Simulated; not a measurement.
## MnC4N6: which magnetic order is lowest

Aim: find out whether MnC4N6 carries moments, and which collinear order costs least.

Method: PBEsol with U = 4 eV on Mn d; plane-wave spin-polarised DFT, collinear, default PAW files, self-consistent single point.

Report form: the programs' logs are mostly left out.

In doubt: warnings of the run leave room for a lower electronic state (step 2), so energies may not be the lowest and differences between runs may mislead.

## Step 1: Set-up

It takes space group Pnnm (No. 58, orthorhombic). Conventional cell: a = 6.262 Å, b = 7.443 Å, c = 7.521 Å, α = 90.00°, β = 90.00°, γ = 90.00°. Mn has 6 N at 2.16 to 2.39 Å nearest. C has 2 N at 1.18 to 1.31 Å nearest. Nearest to N lie 1 C at 1.18 Å and 1 Mn at 2.16 Å. Nearest to N lie 2 C at 1.31 Å and 1 Mn at 2.39 Å. Farther neighbours and most contacts between anions are not listed.

As a file:

```
Mn C N
1.0
     6.26153    0.00000    0.00000
     0.00000    7.44341    0.00000
     0.00000    0.00000    7.52123
Mn C N
2 8 12
Direct
  0.00000 0.00000 0.00000
  0.50000 0.50000 0.50000
  0.73877 0.14633 0.34901
  0.73877 0.14633 0.65099
  0.23877 0.35367 0.84901
  0.26123 0.85367 0.34901
  0.76123 0.64633 0.15099
  0.26123 0.85367 0.65099
  0.23877 0.35367 0.15099
  0.76123 0.64633 0.84901
  0.21057 0.90567 0.20753
  0.71057 0.59433 0.70753
  0.17306 0.28640 0.00000
  0.21057 0.90567 0.79247
  0.28943 0.40567 0.29247
  0.32694 0.78639 0.50000
  0.28943 0.40567 0.70753
  0.78943 0.09433 0.79247
  0.82694 0.71361 0.00000
  0.78943 0.09433 0.20753
  0.67306 0.21360 0.50000
  0.71057 0.59433 0.29247
```

## Step 2: Order 1, typed as ferro ++

The first start has every moment pointing the same way.

Contents of input.yaml:

```yaml
crystal:
  lattice:
    - [6.261533, 0.0, 0.0]
    - [0.0, 7.443409, 0.0]
    - [0.0, 0.0, 7.521227]
  atoms:
    - { symbol: Mn, position: [0.0, 0.0, 0.0], spin: 4.5 }
    - { symbol: Mn, position: [0.5, 0.5, 0.5], spin: 4.5 }
    - { symbol: C, position: [0.738769, 0.146335, 0.34901] }
    - { symbol: C, position: [0.738769, 0.146335, 0.65099] }
    - { symbol: C, position: [0.238769, 0.353665, 0.84901] }
    - { symbol: C, position: [0.261231, 0.853665, 0.34901] }
    - { symbol: C, position: [0.761231, 0.646335, 0.15099] }
    - { symbol: C, position: [0.261231, 0.853665, 0.65099] }
    - { symbol: C, position: [0.238769, 0.353665, 0.15099] }
    - { symbol: C, position: [0.761231, 0.646335, 0.84901] }
    - { symbol: "N", position: [0.210565, 0.905674, 0.20753] }
    - { symbol: "N", position: [0.710565, 0.594326, 0.70753] }
    - { symbol: "N", position: [0.173064, 0.286395, 0.0] }
    - { symbol: "N", position: [0.210565, 0.905674, 0.79247] }
    - { symbol: "N", position: [0.289435, 0.405674, 0.29247] }
    - { symbol: "N", position: [0.326936, 0.786395, 0.5] }
    - { symbol: "N", position: [0.289435, 0.405674, 0.70753] }
    - { symbol: "N", position: [0.789435, 0.094326, 0.79247] }
    - { symbol: "N", position: [0.826936, 0.713605, 0.0] }
    - { symbol: "N", position: [0.789435, 0.094326, 0.20753] }
    - { symbol: "N", position: [0.673064, 0.213605, 0.5] }
    - { symbol: "N", position: [0.710565, 0.594326, 0.29247] }
magnetization:
  spin_polarized: true
kpoints:
  mp_grid: { grid: [6, 4, 4] }
hamiltonian:
  xc: pbesol
  hubbard:
    sites: [{ species: Mn, l: d, u_eff: 4.0 }]
    projectors: ortho-atomic
scf:
  occupations: { method: fermi_dirac, width: 0.1 }
checkpoint:
  write: ground.run
  compress: false
  write_wavefunctions: false
  write_every: 100000
```

On the command line:

```sh
$ dft run input.yaml --threads 16 --pin off --max-ram 30720MiB --backend cpu --events-out ev --progress --plain --runs-dir out
```

Elapsed: 16 s, on 16 threads of Arm Neoverse V2, shared host; peak memory 3.9 GiB; 3.9 min of CPU time.

Site moment by atom:

```
atom  site moment (μB)
 Mn1              4.19
 Mn2              4.19
  C3              0.01
  C4              0.01
  C5              0.01
  C6              0.01
  C7              0.01
  C8              0.01
  C9              0.01
 C10              0.01
 N11              0.00
 N12              0.00
 N13              0.01
 N14              0.00
 N15              0.00
 N16              0.01
 N17              0.00
 N18              0.00
 N19              0.01
 N20              0.00
 N21              0.01
 N22              0.00
```

The run ends ferromagnetic, with moments up to 4.19 μB.

## Step 3: Start 2: antiferro +−

Opposed moments come next; the k mesh has the same density, so that energies compare.

To compare like with like, the orbital state of the lowest run so far is carried over.

Changes to input.yaml since step 2:

```diff
@@ -7,3 +7,3 @@
     - { symbol: Mn, position: [0.0, 0.0, 0.0], spin: 4.5 }
-    - { symbol: Mn, position: [0.5, 0.5, 0.5], spin: 4.5 }
+    - { symbol: Mn, position: [0.5, 0.5, 0.5], spin: -4.5 }
     - { symbol: C, position: [0.738769, 0.146335, 0.34901] }
@@ -35,3 +35,34 @@
   hubbard:
-    sites: [{ species: Mn, l: d, u_eff: 4.0 }]
+    occupation_matrices:
+      a0_more:
+        matrix:
+          - [0.985, 0.0, 0.0, -0.0019, 0.0016]
+          - [0.0, 0.99, 0.003, 0.0, 0.0]
+          - [0.0, 0.003, 0.9901, 0.0, 0.0]
+          - [-0.0019, 0.0, 0.0, 0.9929, 0.0018]
+          - [0.0016, 0.0, 0.0, 0.0018, 0.9901]
+      a0_less:
+        matrix:
+          - [0.038, 0.0, 0.0, 0.015, -0.0241]
+          - [0.0, 0.0956, -0.0441, 0.0, 0.0]
+          - [0.0, -0.0441, 0.0401, 0.0, 0.0]
+          - [0.015, 0.0, 0.0, 0.0331, -0.0209]
+          - [-0.0241, 0.0, 0.0, -0.0209, 0.0483]
+      a1_more:
+        matrix:
+          - [0.985, 0.0, 0.0, -0.0019, -0.0016]
+          - [0.0, 0.99, -0.003, 0.0, 0.0]
+          - [0.0, -0.003, 0.9901, 0.0, 0.0]
+          - [-0.0019, 0.0, 0.0, 0.9929, -0.0018]
+          - [-0.0016, 0.0, 0.0, -0.0018, 0.9901]
+      a1_less:
+        matrix:
+          - [0.038, 0.0, 0.0, 0.015, 0.0241]
+          - [0.0, 0.0956, 0.0441, 0.0, 0.0]
+          - [0.0, 0.0441, 0.0401, 0.0, 0.0]
+          - [0.015, 0.0, 0.0, 0.0331, 0.0209]
+          - [0.0241, 0.0, 0.0, 0.0209, 0.0483]
+    sites:
+      - { site: 0, l: d, u_eff: 4.0, starting_ns: [{ spin: up, occupation_matrix: a0_more }, { spin: down, occupation_matrix: a0_less }] }
+      - { site: 1, l: d, u_eff: 4.0, starting_ns: [{ spin: up, occupation_matrix: a1_less }, { spin: down, occupation_matrix: a1_more }] }
     projectors: ortho-atomic
@@ -39,2 +70,3 @@
   occupations: { method: fermi_dirac, width: 0.1 }
+  lower_state_search: "off"
 checkpoint:
@@ -44 +76,6 @@
   write_every: 100000
+output:
+  write_density: true
+  write_potential: true
+  elf: true
+  volumetric_format: npy
```

The job ended after 25 s (16 threads; peak memory 4.2 GiB; 6.2 min of CPU time).

Site moment by atom:

```
atom  site moment (μB)
 Mn1              4.19
 Mn2             -4.19
  C3              0.01
  C4              0.01
  C5             -0.01
  C6              0.01
  C7             -0.01
  C8              0.01
  C9             -0.01
 C10             -0.01
 N11              0.00
 N12              0.00
 N13              0.00
 N14              0.00
 N15              0.00
 N16              0.00
 N17              0.00
 N18              0.00
 N19              0.00
 N20              0.00
 N21              0.00
 N22              0.00
```

The run ends antiferromagnetic, with moments up to 4.19 μB, 0.610 meV an atom below the first run in free energy.

Spin density in the bc plane at fractional x = 0.239, with atoms of C and N within 0.2 Å of it.

Ten even steps from '0' (-1.81 × 1e-2 e/Å³) to '9' (1.83 × 1e-2 e/Å³), each cell a mean:
```
986445455555444455568
666545444444444445556
555544211344444444576
555443101244444444497
444443224444445554234
444444467544455567644
554445553134445579876
554455543344445567775
554445444433445455555
444444444322345555444
444444444322345554434
444444444433345445444
554455544444445556665
554445543144445568876
544444565244445578765
444444345544445555434
544443102344444544376
555543100244444444586
665544433444444445555
876545445554444445567
986444456555444455579
```
Columns run along b (7.4 Å), rows up along c (7.5 Å). Atoms in or near the plane, at fractional coordinates: C at (0.35, 0.85), C at (0.85, 0.35), C at (0.85, 0.65), C at (0.35, 0.15), N at (0.91, 0.21), N at (0.91, 0.79).

Valence density in the bc plane at fractional x = 0.239, with atoms of C and N within 0.2 Å of it. It is the smooth field of the valence electrons, not physical close to the nuclei.

Ten even steps from '_' (0.0 e/Å³) to '@' (3.5 e/Å³), each cell a mean:
```
________..++**==::________________________
________..::++++--..__________________..__
__________..==++==::______________..--==::
..________..--++**--..____________::##@@++
..__________::**%%++..__________..==@@@@**
..__________::++%%##::__________..==%%##--
____________..==##**::__________::==**++::
______________..--::..__________::====--..
______________________________..--==--::__
______________________________::====::..__
______________________________::++==::____
______________________________..--==--..__
______________......__________..::====::..
______________--++++::__________::==++==..
____________..++%%##--__________::++##**--
..__________::**%%**::__________..==@@@@++
..________..--**##==..____________--%%@@**
..________..--++++::______________::++**==
__________::==++--..________________..::..
________..--**++::________________________
________::**##==..________________________
```
Columns run along b (7.4 Å), rows up along c (7.5 Å). Atoms in or near the plane, at fractional coordinates: C at (0.35, 0.85), C at (0.85, 0.35), C at (0.85, 0.65), C at (0.35, 0.15), N at (0.91, 0.21), N at (0.91, 0.79).

ELF in the bc plane at fractional x = 0.239, with atoms of C and N within 0.2 Å of it. It is the smooth field of the valence electrons, not physical close to the nuclei.

Ten even steps from '0' (0.00) to '9' (0.89), each cell a mean:
```
101698786310000001221
410368987641000136887
830036523763000268999
950026536875100378669
851027899886200478637
740026885687200589988
630015787897201464488
520004789996101574267
310002478862014788765
000000012210037888742
000000000000048987631
100001245531026889864
410003689984002576467
620014788997101463278
740026885797201477798
851027997786200589768
951026768985100478538
940026413874100368889
620147865652000157999
201588997520000013554
002798665200000000000
```
Columns run along b (7.4 Å), rows up along c (7.5 Å). Atoms in or near the plane, at fractional coordinates: C at (0.35, 0.85), C at (0.85, 0.35), C at (0.85, 0.65), C at (0.35, 0.15), N at (0.91, 0.21), N at (0.91, 0.79).

## Step 4: Run 3 (ferro ++)

A self-consistent run from these starting moments shows which magnetic state they lead to.

An open shell under U can end in several orbital states, so this order is run again from the occupation matrices of the lowest run so far.

Contents of input.yaml:

```yaml
crystal:
  lattice:
    - [6.261533, 0.0, 0.0]
    - [0.0, 7.443409, 0.0]
    - [0.0, 0.0, 7.521227]
  atoms:
    - { symbol: Mn, position: [0.0, 0.0, 0.0], spin: 4.5 }
    - { symbol: Mn, position: [0.5, 0.5, 0.5], spin: 4.5 }
    - { symbol: C, position: [0.738769, 0.146335, 0.34901] }
    - { symbol: C, position: [0.738769, 0.146335, 0.65099] }
    - { symbol: C, position: [0.238769, 0.353665, 0.84901] }
    - { symbol: C, position: [0.261231, 0.853665, 0.34901] }
    - { symbol: C, position: [0.761231, 0.646335, 0.15099] }
    - { symbol: C, position: [0.261231, 0.853665, 0.65099] }
    - { symbol: C, position: [0.238769, 0.353665, 0.15099] }
    - { symbol: C, position: [0.761231, 0.646335, 0.84901] }
    - { symbol: "N", position: [0.210565, 0.905674, 0.20753] }
    - { symbol: "N", position: [0.710565, 0.594326, 0.70753] }
    - { symbol: "N", position: [0.173064, 0.286395, 0.0] }
    - { symbol: "N", position: [0.210565, 0.905674, 0.79247] }
    - { symbol: "N", position: [0.289435, 0.405674, 0.29247] }
    - { symbol: "N", position: [0.326936, 0.786395, 0.5] }
    - { symbol: "N", position: [0.289435, 0.405674, 0.70753] }
    - { symbol: "N", position: [0.789435, 0.094326, 0.79247] }
    - { symbol: "N", position: [0.826936, 0.713605, 0.0] }
    - { symbol: "N", position: [0.789435, 0.094326, 0.20753] }
    - { symbol: "N", position: [0.673064, 0.213605, 0.5] }
    - { symbol: "N", position: [0.710565, 0.594326, 0.29247] }
magnetization:
  spin_polarized: true
kpoints:
  mp_grid: { grid: [6, 4, 4] }
hamiltonian:
  xc: pbesol
  hubbard:
    occupation_matrices:
      a0_more:
        matrix:
          - [0.9846, 0.0, 0.0, -0.002, 0.0016]
          - [0.0, 0.9899, 0.003, 0.0, 0.0]
          - [0.0, 0.003, 0.99, 0.0, 0.0]
          - [-0.002, 0.0, 0.0, 0.9927, 0.0019]
          - [0.0016, 0.0, 0.0, 0.0019, 0.9897]
      a0_less:
        matrix:
          - [0.0388, 0.0, 0.0, 0.0153, -0.024]
          - [0.0, 0.0956, -0.044, 0.0, 0.0]
          - [0.0, -0.044, 0.0402, 0.0, 0.0]
          - [0.0153, 0.0, 0.0, 0.0335, -0.0208]
          - [-0.024, 0.0, 0.0, -0.0208, 0.049]
      a1_more:
        matrix:
          - [0.9846, 0.0, 0.0, -0.002, -0.0016]
          - [0.0, 0.9899, -0.003, 0.0, 0.0]
          - [0.0, -0.003, 0.99, 0.0, 0.0]
          - [-0.002, 0.0, 0.0, 0.9927, -0.0019]
          - [-0.0016, 0.0, 0.0, -0.0019, 0.9897]
      a1_less:
        matrix:
          - [0.0388, 0.0, 0.0, 0.0153, 0.024]
          - [0.0, 0.0956, 0.044, 0.0, 0.0]
          - [0.0, 0.044, 0.0402, 0.0, 0.0]
          - [0.0153, 0.0, 0.0, 0.0335, 0.0208]
          - [0.024, 0.0, 0.0, 0.0208, 0.049]
    sites:
      - { site: 0, l: d, u_eff: 4.0, starting_ns: [{ spin: up, occupation_matrix: a0_more }, { spin: down, occupation_matrix: a0_less }] }
      - { site: 1, l: d, u_eff: 4.0, starting_ns: [{ spin: up, occupation_matrix: a1_more }, { spin: down, occupation_matrix: a1_less }] }
    projectors: ortho-atomic
scf:
  occupations: { method: fermi_dirac, width: 0.1 }
  lower_state_search: "off"
checkpoint:
  write: ground.run
  compress: false
  write_wavefunctions: false
  write_every: 100000
```

Elapsed: 16 s, on 16 threads; peak memory 3.9 GiB.

Site moment by atom:

(Unchanged from step 2.)

The run ends ferromagnetic, with moments up to 4.19 μB.

It ends on the same state as the earlier run of this order.

## Step 5: Energies of the orders

Lowest of the starts tried; no proof of the ground state. Ranking, by row:

```
 typed order        final state  order kept  energy over the lowest (meV an atom)  energy (meV a magnetic atom)  largest moment (μB)  net moment (μB a cell)  atoms
antiferro +-  antiferromagnetic         yes                                     0                             0                4.192                       0     22
    ferro ++      ferromagnetic         yes                                  0.61                         6.707                4.195                      10     22
```

## Step 6: Outcome

| Item | Value |
| --- | --- |
| lowest state found | antiferromagnetic (typed antiferro +−) |
| largest site moment in that state | 4.19 μB |
| net moment a cell in that state | 0 μB |
| next state | ferromagnetic, 6.71 meV a magnetic atom higher |

Of the runs that finished, the antiferromagnetic state from the start «antiferro +−» lies lowest, with moments up to 4.19 μB, 6.7 meV a magnetic atom below the next, a ferromagnetic state. The moments on Mn change by no more than 1 % between the orders, so they keep their size.

**Limits.** Only the starts of this study were tried, which is no proof of the ground state: further patterns and wavevectors are not in the ranking. The cell is a computed entry of a database, at its computed volume; whether it is the phase that this substance takes at low temperature was not checked, so the results belong to this structure alone. The program's own search for lower states was off in the run that this rests on.

[Logs and program files are shortened in this print: banners, set-up blocks, solver, clock and traceback lines can be left out without a mark of their own.]

[Logs are printed without paths, hosts, clocks, repeated set-up lines and the standing remarks that a program may print on its own settings, such as how far it seeks lower states.]

[Hosts, paths, dates, database ids (printed as entryN), source tags and the programs' standing remarks are cut or masked in the printed files.]

[Where a cell is said to come from a database of computed structures, the database is the Materials Project.]
